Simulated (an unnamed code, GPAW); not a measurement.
**Polarisability and absorbance of two-dimensional WO2 (model structure)**

Aim: how much light one layer of WO2 (model structure) absorbs, and at which energies. The structure is a model built here, which may or may not match a known phase. The cell is first relaxed with the unnamed code.

Method: DFT, PBE, plane-wave PAW (GPAW data sets), scalar-relativistic, RPA, optical limit, in GPAW 26.7.0.

## (1) The starting structure

The cell holds 3 atoms: 1 W and 2 O. Cell: a = 2.583 Å, b = 2.583 Å, c = 28.861 Å, α = 90.0°, β = 90.0°, γ = 120.0°. All S replaced by O in a single layer of WS2. Vacuum lies along c. The height across the vacuum is the one that the program set for its solve, not the one typed.

## (2) Relaxation

Spectra hang on bond lengths, so the cell is first brought to its minimum.

This step: DFT, PBE, plane-wave PAW, default files, scalar-relativistic, relaxation (unnamed code).

The input, input.yaml:

```yaml
crystal:
  lattice:
    - [2.5827560121, 2.9e-09, 0.0]
    - [-1.2913780085, 2.2367323168, 0.0]
    - [0.0, 0.0, 19.11892362]
  atoms:
    - { symbol: W, position: [0.6666666667, 0.3333333333, 0.5] }
    - { symbol: O, position: [0.0, 0.0, 0.56617403] }
    - { symbol: O, position: [0.0, 0.0, 0.43382597] }
  periodic: [true, true, false]
kpoints:
  mp_grid: { grid: [10, 10, 1] }
scf:
  occupations: { method: fermi_dirac, width: 0.05 }
hamiltonian:
  xc: pbe
output:
  forces: true
  stress: true
relax:
  f_tol: 0.02
  max_steps: 50
  cell: {}
```

Command:

```
dft run input.yaml --threads 1 --pin off --max-ram 4096MiB --backend cpu --events-out ev --progress --plain --runs-dir out
```

Numbers of over 12 decimals in the logs are rounded to 6 here.

The program printed:

```text
Warning: crystal.periodic: the lattice vector that does not repeat stood 0.000° off the slab's normal, 19.119 Å along it as the deck builds it. The run solves the slab on a vector along the normal, 28.861 Å long, with every atom where it was (on the deck's vector they left 16.59 Å outside them, and the widest stretch free of ions among them is 1.27 Å). A fractional position that the run reports is one of the run's ce [...]
crystal.periodic: the lattice vector that does not repeat stood 0.000° off the slab's normal, 19.119 Å along it as the deck builds it. The run solves the slab on a vector along the normal, 28.861 Å long, with every atom where it was (on the deck's vector they left 16.59 Å outside them, and the widest stretch free of ions among them is 1.27 Å). A fractional position that the run reports is one of the run's cell, which [...]
Engine: dft, aarch64-unknown-linux-gnu
Pseudopotentials: kind: paw
Pseudopotential: W, paw, valence charge 14, recommended cutoff 420 eV (normal), W.paw
Pseudopotential: O, paw, valence charge 6, recommended cutoff 420 eV (normal), O.paw
Functional definition: PBE
  parameter kappa = 0.804
  parameter beta = 0.066725
  exchange = pbe_x(kappa = kappa, mu = beta*pi^2/3)
  correlation = pbe_c(beta = beta)
Crystal: 3 atoms, lattice volume = 166.726 Å³
Basis set: ecut = 420 eV, 3343 PW (Γ), exchange–correlation on 36×36×400 points (8 copies of the dense FFT grid, shifted against one another)
Bands: 17, of which v1, the nominal top of the filled ones, is band 13 counted from 1 (12 counted from 0)
Symmetry: 12 space group operations
Space group: P-6m2 (ITA 187), of the structure as read, at distance tolerance 5.5e-5 Å
k-points: 14 of 100 (time reversal used)
Non-local potential: W, projectors of the file, l = 0: 3, l = 1: 2, l = 2: 2, l = 3: 1
Non-local potential: O, projectors of the file, l = 0: 2, l = 1: 2, l = 2: 1
PAW form: soft (Blöchl's): semilocal exchange-correlation on the pseudo side does not see the compensation charge
PAW one-centre angular grid: W, 590 points (default); XC on 64 Gauss nodes
PAW one-centre angular grid: O, 110 points (default); XC on 64 Gauss nodes
Initial density: superposition of atomic densities (neutral atoms: chi_scale 0, normalization atom), corrected by the library's trained network
Initial wavefunctions: pseudopotential atomic-orbital guess
Functional: x = pbe(κ = 0.804, μ = 0.219515), c = pbe(β = 0.066725)
SCF iter   1: F=—  HF=-11518.972617 eV  |F-HF|=—  |Δ(HF+E_count)|=         —  Δρ=7.27e-3  dr2=9.51e-2  ethr=1.77e-3  ⟨swp⟩=15.3  Hψ=2490  notcnv=0
preconditioner: auto → Resta (q_TF=auto, 2.002 Å⁻¹)  ε∞=1.8  [insulator: Δε(μ)=2.829 eV  Ē_g=13.262 eV  σ=0.050 eV  W_gap=1.00  n_scr=18 (ndim 8)  ℏωp=12.2 eV  f_vac=0.808  D(μ)=0.00/eV (n_scr^D=0)  ε∞_Penn≈1.8  vacuum switching on, ρ_ref=1.3e-2 e/Å³]
SCF iter   2: F=—  HF=-11518.968979 eV  |F-HF|=—  |Δ(HF+E_count)|=   3.64e-3  Δρ=5.35e-3  dr2=4.84e-2  ethr=3.66e-4  ⟨swp⟩=4.9  Hψ=737  notcnv=0
SCF iter   3: F=—  HF=-11518.960121 eV  |F-HF|=—  |Δ(HF+E_count)|=   8.86e-3  Δρ=1.83e-3  dr2=3.52e-3  ethr=1.86e-4  ⟨swp⟩=3.3  Hψ=486  notcnv=0
SCF iter   4: F=—  HF=-11518.961244 eV  |F-HF|=—  |Δ(HF+E_count)|=   1.12e-3  Δρ=3.97e-4  dr2=2.27e-4  ethr=1.36e-5  ⟨swp⟩=3.8  Hψ=599  notcnv=0
SCF iter   5: F=—  HF=-11518.961220 eV  |F-HF|=—  |Δ(HF+E_count)|=   2.45e-5  Δρ=8.93e-5  dr2=1.23e-5  ethr=8.72e-7  ⟨swp⟩=3.6  Hψ=560  notcnv=0
SCF iter   6: F=—  HF=-11518.961233 eV  |F-HF|=—  |Δ(HF+E_count)|=   1.32e-5  Δρ=2.69e-5  dr2=1.24e-6  ethr=4.72e-8  ⟨swp⟩=3.6  Hψ=521  notcnv=0
SCF iter   7: F=-11518.961233 eV  HF=-11518.961233 eV  |F-HF|=2.13e-8  |Δ(HF+E_count)|=   1.50e-7  Δρ=8.21e-6  dr2=5.73e-8  ethr=3.85e-10  ⟨swp⟩=8.2  Hψ=1804  notcnv=0
SCF 1 converged in 7 iterations: F = -11518.961233 eV  dr2 = 5.73e-8
  greatest PAW one-centre occupation: 0.999 electrons in one spin orbital (limit 2), on the W atom at site 0 (counted from 0), in its partial waves of l = 0
relax step   1: F+E_penalty+E_count = -11518.96123306 eV  Δ(F+E_penalty+E_count) = +0.000e0 eV  max|allowed force component| = 1.841e0 eV/Å  Δτ_max = 0.0000 Å  P = +51.215 N/m  Ω = 166.726 Å³  fix = [c, alpha, beta]  reactions: c +0.000 N/m  (7 SCF iters, dr2 threshold 1.00e-7 eV, accepted)
Crystal: 3 atoms, lattice volume = 183.462 Å³
Basis set: ecut = 420 eV, 3619 PW (Γ), exchange–correlation on 36×36×400 points (8 copies of the dense FFT grid, shifted against one another)
Initial density: handed on by an earlier stage of this run
Initial wavefunctions: those handed on with the density
iter 1 solved again at ethr=2.59e-4 eV; its pass at ethr=3.10e-3 eV (dr2=6.73e-2 eV) is discarded
SCF iter   1: F=—  HF=-11520.178476 eV  |F-HF|=—  |Δ(HF+E_count)|=         —  Δρ=6.00e-3  dr2=6.80e-2  ethr=2.59e-4  ⟨swp⟩=3.1  Hψ=2505  notcnv=0
preconditioner: auto → Resta (q_TF=auto, 1.970 Å⁻¹)  ε∞=1.9  [insulator: Δε(μ)=2.394 eV  Ē_g=12.529 eV  σ=0.050 eV  W_gap=1.00  n_scr=18 (ndim 8)  ℏωp=11.6 eV  f_vac=0.813  D(μ)=0.00/eV (n_scr^D=0)  ε∞_Penn≈1.9  vacuum switching on, ρ_ref=1.1e-2 e/Å³]
SCF iter   2: F=—  HF=-11520.157961 eV  |F-HF|=—  |Δ(HF+E_count)|=   2.05e-2  Δρ=1.81e-3  dr2=8.02e-3  ethr=2.59e-4  ⟨swp⟩=3.1  Hψ=511  notcnv=0
SCF iter   3: F=—  HF=-11520.158029 eV  |F-HF|=—  |Δ(HF+E_count)|=   6.79e-5  Δρ=1.66e-3  dr2=5.77e-3  ethr=3.09e-5  ⟨swp⟩=3.5  Hψ=653  notcnv=0
SCF iter   4: F=—  HF=-11520.156998 eV  |F-HF|=—  |Δ(HF+E_count)|=   1.03e-3  Δρ=5.82e-4  dr2=2.71e-4  ethr=2.22e-5  ⟨swp⟩=3.1  Hψ=441  notcnv=0
SCF iter   5: F=—  HF=-11520.157072 eV  |F-HF|=—  |Δ(HF+E_count)|=   7.36e-5  Δρ=9.30e-5  dr2=9.71e-6  ethr=1.04e-6  ⟨swp⟩=3.5  Hψ=555  notcnv=0
SCF iter   6: F=—  HF=-11520.157070 eV  |F-HF|=—  |Δ(HF+E_count)|=   2.36e-6  Δρ=4.40e-5  dr2=1.85e-6  ethr=3.74e-8  ⟨swp⟩=3.8  Hψ=557  notcnv=0
SCF iter   7: F=-11520.157069 eV  HF=-11520.157069 eV  |F-HF|=7.44e-8  |Δ(HF+E_count)|=   4.52e-7  Δρ=8.59e-6  dr2=9.49e-8  ethr=1.15e-9  ⟨swp⟩=7.1  Hψ=1607  notcnv=0
SCF 2 converged in 7 iterations: F = -11520.157069 eV  dr2 = 9.49e-8
  greatest PAW one-centre occupation: 1.000 electrons in one spin orbital (limit 2), on the W atom at site 0 (counted from 0), in its partial waves of l = 0
relax step   2: F+E_penalty+E_count = -11520.15706908 eV  Δ(F+E_penalty+E_count) = -1.196e0 eV  max|allowed force component| = 5.286e-1 eV/Å  Δτ_max = 0.0093 Å  P = +19.124 N/m  Ω = 183.462 Å³  energy of the carried Pulay correction = -1.513e-2 eV  fix = [c, alpha, beta]  reactions: c +0.000 N/m  (7 SCF iters, dr2 threshold 3.00e-7 eV, accepted)
Crystal: 3 atoms, lattice volume = 195.141 Å³
Basis set: ecut = 420 eV, 3841 PW (Γ), exchange–correlation on 36×36×400 points (8 copies of the dense FFT grid, shifted against one another)
iter 1 solved again at ethr=6.41e-5 eV; its pass at ethr=3.10e-3 eV (dr2=1.67e-2 eV) is discarded
SCF iter   1: F=—  HF=-11520.423777 eV  |F-HF|=—  |Δ(HF+E_count)|=         —  Δρ=3.19e-3  dr2=1.77e-2  ethr=6.41e-5  ⟨swp⟩=3.6  Hψ=2487  notcnv=0
preconditioner: auto → none  [insulator: Δε(μ)=1.917 eV  Ē_g=12.003 eV  σ=0.050 eV  W_gap=1.00  n_scr=16 (ndim 8)  ℏωp=11.3 eV  f_vac=0.813  D(μ)=0.00/eV (n_scr^D=0)  ε∞_Penn≈1.9]
SCF iter   2: F=—  HF=-11520.419297 eV  |F-HF|=—  |Δ(HF+E_count)|=   4.48e-3  Δρ=1.36e-3  dr2=2.14e-3  ethr=6.41e-5  ⟨swp⟩=3.0  Hψ=508  notcnv=0
SCF iter   3: F=—  HF=-11520.419639 eV  |F-HF|=—  |Δ(HF+E_count)|=   3.42e-4  Δρ=9.94e-4  dr2=2.24e-3  ethr=8.24e-6  ⟨swp⟩=3.7  Hψ=604  notcnv=0
SCF iter   4: F=—  HF=-11520.419299 eV  |F-HF|=—  |Δ(HF+E_count)|=   3.40e-4  Δρ=4.17e-4  dr2=1.30e-4  ethr=8.24e-6  ⟨swp⟩=2.9  Hψ=381  notcnv=0
SCF iter   5: F=—  HF=-11520.419341 eV  |F-HF|=—  |Δ(HF+E_count)|=   4.22e-5  Δρ=8.76e-5  dr2=5.83e-6  ethr=4.99e-7  ⟨swp⟩=3.5  Hψ=521  notcnv=0
SCF iter   6: F=-11520.419343 eV  HF=-11520.419343 eV  |F-HF|=4.15e-8  |Δ(HF+E_count)|=   2.63e-6  Δρ=1.45e-5  dr2=1.72e-7  ethr=1.15e-9  ⟨swp⟩=7.5  Hψ=1657  notcnv=0
SCF 3 converged in 6 iterations: F = -11520.419343 eV  dr2 = 1.72e-7
relax step   3: F+E_penalty+E_count = -11520.41934340 eV  Δ(F+E_penalty+E_count) = -2.623e-1 eV  max|allowed force component| = 1.704e-1 eV/Å  Δτ_max = 0.0151 Å  P = +3.899 N/m  Ω = 195.141 Å³  energy of the carried Pulay correction = -2.486e-2 eV  fix = [c, alpha, beta]  reactions: c +0.000 N/m  (6 SCF iters, dr2 threshold 3.00e-7 eV, accepted)
[...]
relax step   4: F+E_penalty+E_count = -11520.43066809 eV  Δ(F+E_penalty+E_count) = -1.132e-2 eV  max|allowed force component| = 4.168e-2 eV/Å  Δτ_max = 0.0018 Å  P = +0.432 N/m  Ω = 198.190 Å³  energy of the carried Pulay correction = -2.730e-2 eV  fix = [c, alpha, beta]  reactions: c +0.000 N/m  (6 SCF iters, dr2 threshold 3.00e-7 eV, accepted)
[...]
relax step   5: F+E_penalty+E_count = -11520.43058685 eV  Δ(F+E_penalty+E_count) = +8.124e-5 eV  max|allowed force component| = 5.904e-3 eV/Å  Δτ_max = 0.0005 Å  P = +0.014 N/m  Ω = 198.535 Å³  energy of the carried Pulay correction = -2.758e-2 eV  fix = [c, alpha, beta]  reactions: c +0.000 N/m  (5 SCF iters, dr2 threshold 2.98e-7 eV, accepted)
[...]
relax step   6: F+E_penalty+E_count = -11520.51558188 eV  Δ(F+E_penalty+E_count) = -8.500e-2 eV  max|allowed force component| = 1.992e-2 eV/Å  Δτ_max = 0.0000 Å  P = +2.041 N/m  Ω = 198.535 Å³  fix = [c, alpha, beta]  reactions: c +0.000 N/m  stress off target by 2.04e0 N/m on what of the cell is left free  SCF on the basis re-selected at this cell (its energy is not comparable with the rows above)  (9 SCF iters)
[...]
relax step   7: F+E_penalty+E_count = -11520.51873411 eV  Δ(F+E_penalty+E_count) = -3.152e-3 eV  max|allowed force component| = 1.638e-3 eV/Å  Δτ_max = 0.0030 Å  P = +0.237 N/m  Ω = 200.491 Å³  energy of the carried Pulay correction = -1.579e-3 eV  fix = [c, alpha, beta]  reactions: c +0.000 N/m  (5 SCF iters, dr2 threshold 3.00e-7 eV, accepted)
[...]
relax step   8: F+E_penalty+E_count = -11520.51857897 eV  Δ(F+E_penalty+E_count) = +1.551e-4 eV  max|allowed force component| = 3.090e-3 eV/Å  Δτ_max = 0.0007 Å  P = +0.010 N/m  Ω = 200.759 Å³  energy of the carried Pulay correction = -1.805e-3 eV  fix = [c, alpha, beta]  reactions: c +0.000 N/m  (5 SCF iters, dr2 threshold 8.91e-8 eV, accepted)
iter 1 solved again at ethr=1.30e-7 eV; its pass at ethr=3.10e-3 eV (dr2=3.37e-5 eV) is discarded
SCF iter   1: F=—  HF=-11520.519945 eV  |F-HF|=—  |Δ(HF+E_count)|=         —  Δρ=6.42e-5  dr2=7.48e-7  ethr=1.30e-7  ⟨swp⟩=7.6  Hψ=3658  notcnv=0
SCF iter   2: F=—  HF=-11520.520207 eV  |F-HF|=—  |Δ(HF+E_count)|=   2.62e-4  Δρ=3.25e-5  dr2=5.52e-7  ethr=2.88e-9  ⟨swp⟩=4.3  Hψ=625  notcnv=0
SCF iter   3: F=—  HF=-11520.520311 eV  |F-HF|=—  |Δ(HF+E_count)|=   1.04e-4  Δρ=2.11e-5  dr2=4.33e-7  ethr=2.12e-9  ⟨swp⟩=3.1  Hψ=447  notcnv=0
SCF iter   4: F=—  HF=-11520.520384 eV  |F-HF|=—  |Δ(HF+E_count)|=   7.26e-5  Δρ=3.22e-6  dr2=2.97e-9  ethr=1.66e-9  ⟨swp⟩=3.3  Hψ=436  notcnv=0
SCF iter   5: F=—  HF=-11520.520391 eV  |F-HF|=—  |Δ(HF+E_count)|=   7.10e-6  Δρ=7.04e-7  dr2=4.61e-10  ethr=1.14e-11  ⟨swp⟩=4.6  Hψ=645  notcnv=0
SCF iter   6: F=—  HF=-11520.520391 eV  |F-HF|=—  |Δ(HF+E_count)|=   6.08e-8  Δρ=2.17e-7  dr2=2.43e-11  ethr=1.77e-12  ⟨swp⟩=3.8  Hψ=524  notcnv=0
SCF iter   7: F=-11520.520391 eV  HF=-11520.520391 eV  |F-HF|=4.95e-10  |Δ(HF+E_count)|=   8.41e-8  Δρ=1.57e-8  dr2=4.72e-13  ethr=1.00e-12  ⟨swp⟩=11.9  Hψ=1778  notcnv=0
SCF 9 converged in 7 iterations: F = -11520.520391 eV  dr2 = 4.72e-13
relax step   9: F+E_penalty+E_count = -11520.52039092 eV  Δ(F+E_penalty+E_count) = -1.812e-3 eV  max|allowed force component| = 3.460e-3 eV/Å  Δτ_max = 0.0000 Å  P = +0.025 N/m  Ω = 200.759 Å³  fix = [c, alpha, beta]  reactions: c +0.000 N/m  stress off target by 2.53e-2 N/m on what of the cell is left free  SCF on the basis re-selected at this cell (its energy is not comparable with the rows above)  (7 SCF iters)
basis re-selected at this cell: Δ(F+E_penalty+E_count) = -1.812e-3 eV, ΔP = +0.015 N/m vs the last step (what re-selecting the basis moved, of the pressure what is left beyond the Pulay correction that the steps carried, after the strain that the cell walked since its last selection, with what the two solves' SCF thresholds leave and, on support functions, any second-order correction that the steps lacked; it is no m [...]
SCF converged after 7 iterations
Free energy (F): -11520.520391 eV
Harris-Foulkes:  -11520.520391 eV  (|F-HF|=4.95e-10)
Internal energy: -11520.520391 eV  (E = F + TS)
E sigma→0 (E₀):  -11520.520391 eV
Entropy (-TS):   -0.000000 eV (-0.000 meV/atom)
Fermi energy:    -5.575036 eV
--- Per-component energies (eV) ---
  E_band       = -703.300755
  E_kinetic    = 800.103977
  E_local      = -55064.413265  (includes V_loc(G=0)·N_el)
  E_nonlocal   = 94.453199
  E_hartree    = 27044.162298
  E_xc         = -414.204895
  E_vxc        = -426.648492  (∫ρ·V_xc dr)
  E_paw        = -8877.489608  (= ΣΔE_a)
  E_vpaw       = -195.125439  (= ΣTr[D̂ρ^β])
  E_aug_tail   = 0.004753  (compensation charges beyond the density's cutoff)
  E_ewald      = 24896.863149
  E_smearing   = -0.000000  (= −TS)
  E_closure    = -0.000000  (closes the sum)
  Σ components = -11520.520391   (vs F -11520.520391, Δ=0.00e0)
--- Forces (eV/Å), atoms counted from 1 ---
  atom   1  W     -0.00000000     0.00000000     0.00000000
  atom   2  O     -0.00000000    -0.00000000     0.00345984
  atom   3  O     -0.00000000    -0.00000000    -0.00345984
  max |Σ_I F_I| component: 2.22e-16 eV/Å
--- 2D stress c σ (N/m, compression-positive) ---
        0.025312       0.000000       0.000000
        0.000000       0.025312       0.000000
        0.000000       0.000000       0.000000
  P = ½ c Tr σ = 0.0253 N/m
--- Relaxed structure (7 steps of the walk, 7 accepted, 2 SCFs on fresh bases) ---
  F+E_penalty+E_count = -11520.52039092 eV   max|allowed force component| = 3.460e-3 eV/Å   (the final SCF, on the basis selected at the relaxed cell)
  cell:  # Å, volume = 200.7586 Å³
    - [2.834121, 3.1432939905797134e-9, 0.0]
    - [-1.417060, 2.454420, 0.0]
    - [0.0, 0.0, 28.860705]
  atoms:
    - { symbol: W, position: [0.666667, 0.333333, 0.331228] }
    - { symbol: O, position: [-2.4671622770704494e-17, 0, 0.374046] }
    - { symbol: O, position: [-2.4671622770704494e-17, 0, 0.288409] }
```

Run time: 33 s. Hardware: 1 thread of Arm Neoverse V2, shared host; peak memory 0.37 GiB.

With the open boundary the program solves in a cell lengthened to 28.9 Å along the normal; volumes below are of that cell.

The steps of the relaxation:

```tsv
step	energy less that of the first step (eV)	largest force component (eV/Å)	volume (Å³)
1	0.0000	1.8409	166.73
2	-1.1958	0.5286	183.46
3	-1.4581	0.1704	195.14
4	-1.4694	0.0417	198.19
5	-1.4694	0.0059	198.54
6*	-1.5543	0.0199	198.54
7	-1.5575	0.0016	200.49
8	-1.5573	0.0031	200.76
9*	-1.5592	0.0035	200.76
```

Relaxation steps marked * repeat the geometry before them on a plane-wave basis chosen anew for their cell, so energy and pressure can jump there.

The run keeps the 12 symmetry operations that it works with, so distortions that break them were not tested.

```tsv
cell as run	before	after	change
a (Å)	2.583	2.834	+9.7 %
b (Å)	2.583	2.834	+9.7 %
```

The atoms that moved most (Å, along periodic axes as changes of fractional coordinates times the final cell, across vacuum about the mean position):

```tsv
atom	dx	dy	dz	length
O2	0.000	0.000	-0.029	0.029
O3	0.000	0.000	0.029	0.029
```

The relaxed structure:

```
W O
1.0
     2.83412    0.00000    0.00000
    -1.41706    2.45442    0.00000
     0.00000    0.00000   28.86070
W O
1 2
Direct
  0.66667 0.33333 0.33123
  0.00000 0.00000 0.37405
  0.00000 0.00000 0.28841
```

The relaxation ends with a largest force component of 0.0035 eV/Å.

(Continued in part 2 of 2.)

[Machine, clock and banner lines and Python warnings are left out of the logs.]

[Logs are printed without paths, hosts, clocks, repeated set-up lines and the standing remarks that a program may print on its own settings, such as how far it seeks lower states.]

[Hosts, paths, dates, database ids (printed as entryN), source tags and the programs' standing remarks are cut or masked in the printed files.]
